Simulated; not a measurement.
# The g tensor of KCrO2, calculated

What g values does KCrO2 have, along which axes, and how far do they hang on the level of theory?

Program: an electronic-structure code. Level of theory: DFT, PBE+U, plane-wave PAW, PAW set soft_2, collinear spin, scalar-relativistic. Results are calculated unless marked as measured.

## Step 1: Set-up

Symmetry: R-3m, No. 166, trigonal system. Conventional cell: a = 3.044 Å, b = 3.044 Å, c = 17.892 Å, α = 90.00°, β = 90.00°, γ = 120.00°. Cr has 6 O at 2.04 Å nearest. Nearest to K lie 6 O at 2.63 Å. Nearest to O lie 3 Cr at 2.04 Å and 3 K at 2.63 Å. Farther neighbours and most contacts between anions are not listed.

The structure is an entry of the Crystallography Open Database.

The primitive cell that is run holds one Cr ion, whose images are parallel to it.

## Step 2: Ground state and spin-orbit pass

One collinear run gives the spin density, also at the nuclei; a second pass then couples the two spin channels by spin-orbit coupling for several directions of the moment, which gives orbital moments and direction energies. U = 3.5 eV on Cr is meant to offset the tendency of semilocal functionals to spread the spin.

File input.yaml:

```yaml
crystal:
  lattice:
    - [1.522125, 0.8787992785, 5.9640666667]
    - [-1.522125, 0.8787992785, 5.9640666667]
    - [0.0, -1.757598557, 5.9640666667]
  atoms:
    - { symbol: Cr, position: [0.5, 0.5, 0.5], spin: 3.0 }
    - { symbol: K, position: [0.0, 0.0, 0.0] }
    - { symbol: O, position: [0.7759, 0.7759, 0.7759] }
    - { symbol: O, position: [0.2241, 0.2241, 0.2241] }
magnetization:
  spin_polarized: true
kpoints:
  mp_grid: { grid: [7, 7, 7] }
scf:
  lower_state_search: "off"
  occupations: { method: fermi_dirac, width: 0.01 }
hamiltonian:
  xc: pbe
  hubbard: [{ species: Cr, l: d, u_eff: 3.5 }]
output:
  efg:
    contact_densities: true
    quadrupole_moments_barn: { Cr: -0.15, K: 0.0603, O: -0.02558 }
  forces: true
  eigenstates:
    nscf_kmesh: { grid: [7, 7, 7] }
    top_band: c33
    magnetocrystalline_anisotropy:
      directions:
# [... lines on directions and stored grids left out ...]
```

Launch:

```
> dft run input.yaml --threads 2 --pin off --max-ram 5120MiB --backend cpu --events-out ev --progress --plain --runs-dir out
```

Numbers of over 12 decimals in the logs are rounded to 6 here.

The program printed:

```text
basis.fft_grid_basis auto: the FFT boxes are laid along the combinations [[1, -1, 0], [0, 1, 0], [0, -1, 1]] of the cell's own vectors, 3.044, 6.218 and 3.044 Å long. The dense box has 24×45×24 points. Along the cell's own vectors, as sized, it would have 45×45×45, 3.52 times as many. Of the 12 symmetry operations that the crystal satisfies within crystal.symmetry.tolerance (time reversal apart; of a slab, those that [...]
[...]
Engine: dft, x86_64-unknown-linux-gnu
Pseudopotentials: kind: paw
Pseudopotential: Cr, paw, valence charge 14, recommended cutoff 420 eV (normal), Cr.paw
Pseudopotential: K, paw, valence charge 9, recommended cutoff 420 eV (normal), K.paw
Pseudopotential: O, paw, valence charge 6, recommended cutoff 420 eV (normal), O.paw
Functional definition: PBE
  parameter kappa = 0.804
  parameter beta = 0.066725
  exchange = pbe_x(kappa = kappa, mu = beta*pi^2/3)
  correlation = pbe_c(beta = beta)
Crystal: 4 atoms, lattice volume = 47.867 Å³
Basis set: ecut = 420 eV, 949 PW (Γ), FFT grids on a1−a2, a2, −a2+a3, exchange–correlation on 48×90×48 points (8 copies of the dense FFT grid, shifted against one another)
Bands: 23, of which v1, the nominal top of the filled ones, is band 18 counted from 1 (17 counted from 0)
Symmetry: 12 space group operations
Space group: R-3m (ITA 166), of the structure as read, at distance tolerance 3.6e-5 Å
Magnetic group: BNS 166.97 (UNI 1327), of the structure as read, at distance tolerance 3.6e-5 Å
k-points: 44 of 343
Non-local potential: Cr, projectors of the file, l = 0: 3, l = 1: 2, l = 2: 3, l = 3: 1
Non-local potential: K, projectors of the file, l = 0: 3, l = 1: 2, l = 2: 2
Non-local potential: O, projectors of the file, l = 0: 2, l = 1: 2, l = 2: 1
PAW form: soft (Blöchl's): semilocal exchange-correlation on the pseudo side does not see the compensation charge
PAW one-centre angular grid: Cr, 590 points (default); XC on 64 Gauss nodes
PAW one-centre angular grid: K, 110 points (default); XC on 64 Gauss nodes
PAW one-centre angular grid: O, 110 points (default); XC on 64 Gauss nodes
Initial density: superposition of atomic densities (chi_scale 0.1, normalization cell, long waves kept (reshape's long-wave potential 0.20 eV rms))
Starting moments: Σ|m| = 3 μB on 1 of 4 sites
Initial wavefunctions: pseudopotential atomic-orbital guess
Functional: x = pbe(κ = 0.804, μ = 0.219515), c = pbe(β = 0.066725)
SCF iter   1: F=—  HF=-6050.971839 eV  |F-HF|=—  |Δ(HF+E_count)|=         —  Δρ=5.81e-2 (↑5.81e-2 ↓5.54e-2)  dr2=1.40e1  dr2_m=1.94e-1  M=2.567 μB ∫|m|=3.029 μB  β_m=0.30  ethr=3.10e-3  ⟨swp⟩=7.1  Hψ=9992  notcnv=0
preconditioner: auto → Kerker (q_TF=auto, 2.590 Å⁻¹)  [metal: Δε(μ)=0.004 eV  Ē_g=12.682 eV  σ=0.010 eV  W_gap=0.11  n_scr=16 (ndim 8)  ℏωp=26.8 eV  f_vac=0.000  D(μ)=11.85/eV (n_scr^D=252)]
spin=Collinear: Kerker preconditioning applied to the charge; magnetization (m = ρ↑ − ρ↓) channel mixes plain (no charge-response kernel on spin).
SCF iter   2: F=—  HF=-6050.605868 eV  |F-HF|=—  |Δ(HF+E_count)|=   3.66e-1  Δρ=4.14e-2 (↑4.14e-2 ↓3.74e-2)  dr2=3.21e0  dr2_m=3.97e-1  M=3.000 μB ∫|m|=3.365 μB  β_m=0.30  ethr=3.10e-3  ⟨swp⟩=2.7  Hψ=4513  notcnv=0  defer=86
Mixer restart at iter 2: flushing history
preconditioner: auto → none  [insulator: Δε(μ)=0.713 eV  Ē_g=12.541 eV  σ=0.010 eV  W_gap=1.00  n_scr=16 (ndim 8)  ℏωp=26.8 eV  f_vac=0.000  D(μ)=0.00/eV (n_scr^D=0)  ε∞_Penn≈5.6]
spin-set hold released at iteration 2 (the charge has settled, or the pull on large starting moments outlasts its swing): the magnetisation degrees of freedom join the quasi-Newton model from the next iteration; the mixer history was flushed
SCF iter   3: F=—  HF=-6050.166389 eV  |F-HF|=—  |Δ(HF+E_count)|=   4.39e-1  Δρ=4.01e-2 (↑4.01e-2 ↓1.89e-2)  dr2=2.37e-1  dr2_m=3.17e-1  M=3.000 μB ∫|m|=3.423 μB  β_m=0.36  ethr=3.10e-3  ⟨swp⟩=2.9  Hψ=4768  notcnv=0  defer=55
SCF iter   4: F=—  HF=-6050.367580 eV  |F-HF|=—  |Δ(HF+E_count)|=   2.01e-1  Δρ=1.72e-2 (↑1.61e-2 ↓1.72e-2)  dr2=1.87e-1  dr2_m=7.62e-2  M=3.000 μB ∫|m|=3.335 μB  β_m=0.47  ethr=6.77e-4  ⟨swp⟩=2.4  Hψ=4310  notcnv=0  defer=55
SCF iter   5: F=—  HF=-6050.563761 eV  |F-HF|=—  |Δ(HF+E_count)|=   1.96e-1  Δρ=1.60e-2 (↑1.60e-2 ↓1.10e-2)  dr2=2.32e-1  dr2_m=1.53e-2  M=3.000 μB ∫|m|=3.333 μB  β_m=0.40  ethr=5.33e-4  ⟨swp⟩=2.5  Hψ=3604  notcnv=0  defer=55
SCF iter   6: F=—  HF=-6050.543778 eV  |F-HF|=—  |Δ(HF+E_count)|=   2.00e-2  Δρ=3.81e-3 (↑3.81e-3 ↓2.10e-3)  dr2=5.99e-3  dr2_m=2.33e-3  M=3.000 μB ∫|m|=3.277 μB  β_m=0.49  ethr=5.33e-4  ⟨swp⟩=2.3  Hψ=3599  notcnv=0  defer=50
SCF iter   7: F=—  HF=-6050.549768 eV  |F-HF|=—  |Δ(HF+E_count)|=   5.99e-3  Δρ=2.21e-3 (↑2.21e-3 ↓1.21e-3)  dr2=5.44e-4  dr2_m=1.26e-3  M=3.000 μB ∫|m|=3.250 μB  β_m=0.75  ethr=1.71e-5  ⟨swp⟩=3.0  Hψ=3805  notcnv=0  defer=50
SCF iter   8: F=—  HF=-6050.551557 eV  |F-HF|=—  |Δ(HF+E_count)|=   1.79e-3  Δρ=3.32e-4 (↑3.14e-4 ↓3.32e-4)  dr2=1.78e-4  dr2_m=2.03e-5  M=3.000 μB ∫|m|=3.211 μB  β_m=0.69  ethr=1.55e-6  ⟨swp⟩=2.1  Hψ=3964  notcnv=0  defer=50
SCF iter   9: F=—  HF=-6050.551504 eV  |F-HF|=—  |Δ(HF+E_count)|=   5.32e-5  Δρ=1.10e-4 (↑5.69e-5 ↓1.10e-4)  dr2=9.77e-6  dr2_m=2.12e-6  M=3.000 μB ∫|m|=3.208 μB  β_m=0.83  ethr=5.10e-7  ⟨swp⟩=2.0  Hψ=3394  notcnv=0  defer=50
SCF iter  10: F=—  HF=-6050.551508 eV  |F-HF|=—  |Δ(HF+E_count)|=   3.99e-6  Δρ=3.13e-5 (↑3.13e-5 ↓1.84e-5)  dr2=2.18e-7  dr2_m=1.99e-7  M=3.000 μB ∫|m|=3.209 μB  β_m=0.87  ethr=2.79e-8  ⟨swp⟩=2.1  Hψ=3067  notcnv=0  defer=50
iter 11 met the thresholds in force, and the SCF goes on: an eigenvalue changes by 0.10 meV, over its tolerance of 0.07 meV (output.eigenvalues, Limitations)
SCF iter  11: F=-6050.551508 eV  HF=-6050.551508 eV  |F-HF|=1.54e-9  |Δ(HF+E_count)|=   5.78e-8  Δρ=6.15e-6 (↑6.15e-6 ↓5.08e-6)  dr2=8.59e-9  dr2_m=1.08e-8  M=3.000 μB ∫|m|=3.208 μB  β_m=0.90  ethr=2.86e-10  ⟨swp⟩=11.1  Hψ=13702  notcnv=0
iter 12 met the thresholds in force, and the SCF goes on: an eigenvalue changes by 0.10 meV, over its tolerance of 0.06 meV (output.eigenvalues, Limitations)
SCF iter  12: F=-6050.551508 eV  HF=-6050.551508 eV  |F-HF|=1.16e-9  |Δ(HF+E_count)|=   9.42e-9  Δρ=1.11e-6 (↑7.49e-7 ↓1.11e-6)  dr2=1.41e-9  dr2_m=1.17e-10  M=3.000 μB ∫|m|=3.208 μB  β_m=1.00  ethr=2.45e-11  ⟨swp⟩=4.5  Hψ=10137  notcnv=0
Mixer restart at iter 12: flushing history
SCF iter  13: F=-6050.551508 eV  HF=-6050.551508 eV  |F-HF|=4.17e-9  |Δ(HF+E_count)|=   1.05e-9  Δρ=1.46e-6 (↑1.46e-6 ↓9.23e-7)  dr2=4.49e-9  dr2_m=6.24e-11  M=3.000 μB ∫|m|=3.208 μB  ethr=4.04e-12  ⟨swp⟩=4.8  Hψ=9703  notcnv=0
SCF 1 converged in 13 iterations: F = -6050.551508 eV  dr2 = 4.49e-9
  greatest PAW one-centre occupation: 1.000 electrons in one spin orbital (limit 2), on the Cr atom at site 0 (counted from 0), in its partial waves of l = 0
NSCF: frozen V_eff on 44 k-points
Magnetocrystalline anisotropy: 0 of 44 k-points coupled
Magnetocrystalline anisotropy: 44 of 44 k-points coupled
SCF converged after 13 iterations
an eigenvalue changed by more than its tolerance at an iteration that met the thresholds in force, so the SCF went on 2 times, its first undamped step at iteration 12: the last check found none over its tolerance
Magnetization: 3.0000 μB (19.0000 up, 16.0000 down)
Absolute magnetization: 3.2095 μB (∫|ρ↑−ρ↓|, with the PAW one-centre terms)
Spin contamination: 0.0347 ħ² per cell (⟨S²⟩ above its minimum at these occupations)
Per-site moments (μB) at R_I (Å): [(2.527571, 0.839833), (0.000839478, 1.084250), (-0.035367, 0.839833), (-0.035367, 0.839833)]
Free energy (F): -6050.551508 eV
Harris-Foulkes:  -6050.551508 eV  (|F-HF|=4.17e-9)
Internal energy: -6050.551508 eV  (E = F + TS)
E sigma→0 (E₀):  -6050.551508 eV
Fermi energy:    11.622379 eV
[...]
--- Forces (eV/Å), atoms counted from 1 ---
  atom   1  Cr    -0.00000000     0.00000000    -0.00000000
  atom   2  K      0.00000000     0.00000000     0.00000000
  atom   3  O     -0.00000000     0.00000000    -0.08191605
  atom   4  O      0.00000000    -0.00000000     0.08191605
  max |Σ_I F_I| component: 2.78e-17 eV/Å
--- PAW observables at the nuclei: V_zz in 10²¹ V/m², potentials from the cell's mean, atoms counted from 1 ---
  atom   1  Cr V_zz =    +1.498729   η = 0.0000   by run symmetry: allowed   C_q = -5.4359 MHz
            electrostatic potential = -2858.837796 V   contact ρ = 76322.265637 e/Å³   contact ρ_s (e/Å³): all electrons -1.588085, valence +3.980035
  atom   2  K  V_zz =    -7.275604   η = 0.0000   by run symmetry: allowed   C_q = -10.6082 MHz
            electrostatic potential = -2069.573484 V   contact ρ = 34768.077101 e/Å³   contact ρ_s (e/Å³): all electrons +0.058662, valence +0.057294
  atom   3  O  V_zz =    -1.957949   η = 0.0000   by run symmetry: allowed   C_q = +1.2110 MHz
            electrostatic potential = -625.711800 V   contact ρ = 2156.584780 e/Å³   contact ρ_s (e/Å³): all electrons -0.162671, valence -0.218865
  atom   4  O  V_zz =    -1.957949   η = 0.0000   by run symmetry: allowed   C_q = +1.2110 MHz
            electrostatic potential = -625.711800 V   contact ρ = 2156.584780 e/Å³   contact ρ_s (e/Å³): all electrons -0.162671, valence -0.218865
--- Band table (eV; the first three rows and the last of 88) ---
[...]
Occupation matrices written to <dir>
```

The job ended after 31 s (2 threads of Intel Xeon 6975P-C (Granite Rapids), shared host; peak memory 0.51 GiB; 56 s of CPU time).

The cell carries 3.00 μB, S = 3/2 on each ion. Cr (atom 1) has 6 O at 2.04 Å round it and 2.53 μB in its sphere.

From the anisotropy table, summed over the spheres:

```
direction  energy (meV)  orbital moment (μB)  on atom 1 (μB)
  [1 0 0]        0.0000              -0.0285         -0.0315
  [0 1 0]        0.0000              -0.0285         -0.0315
  [0 0 1]       -0.1216              -0.0329         -0.0362
  [1 1 0]        0.0000              -0.0285         -0.0315
  [1 0 1]       -0.0608              -0.0307         -0.0338
  [0 1 1]       -0.0608              -0.0307         -0.0338
  [1 1 1]       -0.0406              -0.0300         -0.0331
```

With g(n) = 2.0023 + L(n)/S, L and S summed over the cell's ions (S = 3/2), fitted to a symmetric tensor and averaged over the point group, the principal values are:

```
     g  axis x  axis y  axis z
1.9804    0.00    0.00    1.00
1.9833    1.00    0.00    0.00
1.9833    0.00    1.00    0.00
```

The direction energies per ion, fitted to a tensor and divided by S(S − 1/2), give D = -0.654 cm⁻¹ (-19.6 GHz).

Isotropic hyperfine couplings from the spin density at the nuclei:

```
atom  nucleus  atoms with this value  A_iso (MHz)
   1     ⁵³Cr                      1         19.8
   3      ¹⁷O                      2          4.9
   2      ³⁹K                      1          0.6
```

The ion's own value rests on core polarisation and comes out too small in this program at this level.

## Step 3: The ladder

No level is known beforehand to be right for these quantities, so the functional, U and numerical settings are varied. All functionals run on PAW datasets made for PBE.

Times are on 2 threads of Intel Xeon 6975P-C (Granite Rapids), shared host.

```
                              run   mesh  time  moment (μB)      g₁      g₂      g₃  D (MHz)  A_iso ⁵³Cr (MHz)  A_iso ¹⁷O (MHz)
                  PBE+U Cr 3.5 eV  7×7×7  31 s         3.00  1.9804  1.9833  1.9833   -19609              19.8              4.9
                              PBE  7×7×7  22 s         3.00  1.9812  1.9841  1.9841   -21382              18.1              0.5
                    PBE+U Cr 5 eV  7×7×7  28 s         3.00  1.9799  1.9829  1.9829   -19104              20.3              6.8
PBE+U Cr 3.5 eV, smearing 0.05 eV  7×7×7  26 s         3.00  1.9804  1.9833  1.9833   -19609              19.8              4.9
               PBEsol+U Cr 3.5 eV  7×7×7  24 s         3.00  1.9792  1.9823  1.9823   -20800              19.8              6.5
```

## Step 4: What came out

```yaml
spin: S = 3/2 on Cr (as for Cr³⁺ d³), 6 O at 2.04 Å
g: ⊥ 1.9833, ∥ 1.9804
d: -0.654 cm⁻¹ (-19.6 GHz)
a_iso_on_cr_atom_1: 19.8 MHz (⁵³Cr)
a_iso_on_o_atom_3: 4.9 MHz (¹⁷O), unsettled: 0.5 to 6.8 over the runs
a_iso_on_k_atom_2: 0.6 MHz (³⁹K), unsettled: 0.5 to 0.9 over the runs
```

**Reading.** As a paramagnet of local spins, KCrO2 has S = 3/2 on each ion and g = ⊥ 1.9833, ∥ 1.9804, with D = -0.654 cm⁻¹ (-19.6 GHz) (PBE+U Cr 3.5 eV); the run puts the contact coupling on Cr at 20 MHz. The shift is negative: in a shell less than half full the orbital moment opposes the spin. D < 0: the spin prefers the main axis. The mean g shift is -0.019 at U = 0 eV, -0.020 at U = 3.5 eV and -0.020 at U = 5 eV. The run with smearing 0.05 eV moves g by less than 0.0001. Over the levels the principal g values move by up to 0.0020. Over the levels whose D holds up it spans -0.713 cm⁻¹ (-21.4 GHz) to -0.637 cm⁻¹ (-19.1 GHz). Orbital moments are counted in the atomic spheres alone. The contact coupling of a d ion comes from core polarisation, which the runs underestimate, at times by more than half, by the functional and perhaps by the program's treatment of the core; the orbital part of the hyperfine coupling isn't included. The parallel pattern is a device, not a claim about the crystal's order. In it the couplings also hold the fields sent by neighbouring ions, which cancel in part in other patterns, so they aren't those of a dilute ion. In a concentrated magnet the direction energies also hold anisotropic exchange, and the dipolar anisotropy, which can be as large as this, is left out, so the crystal's easy axis can differ.

[Logs are printed without paths, hosts, clocks, repeated set-up lines and the standing remarks that a program may print on its own settings, such as how far it seeks lower states.]

[Hosts, paths, dates, database ids (printed as entryN), source tags and the programs' standing remarks are cut or masked in the printed files.]

[A later check with an all-electron program, on Mn²⁺ in one crystal, gave about the same coupling, so for Mn the shortfall against experiment is probably not the program's treatment of the core; other ions were not checked so.]
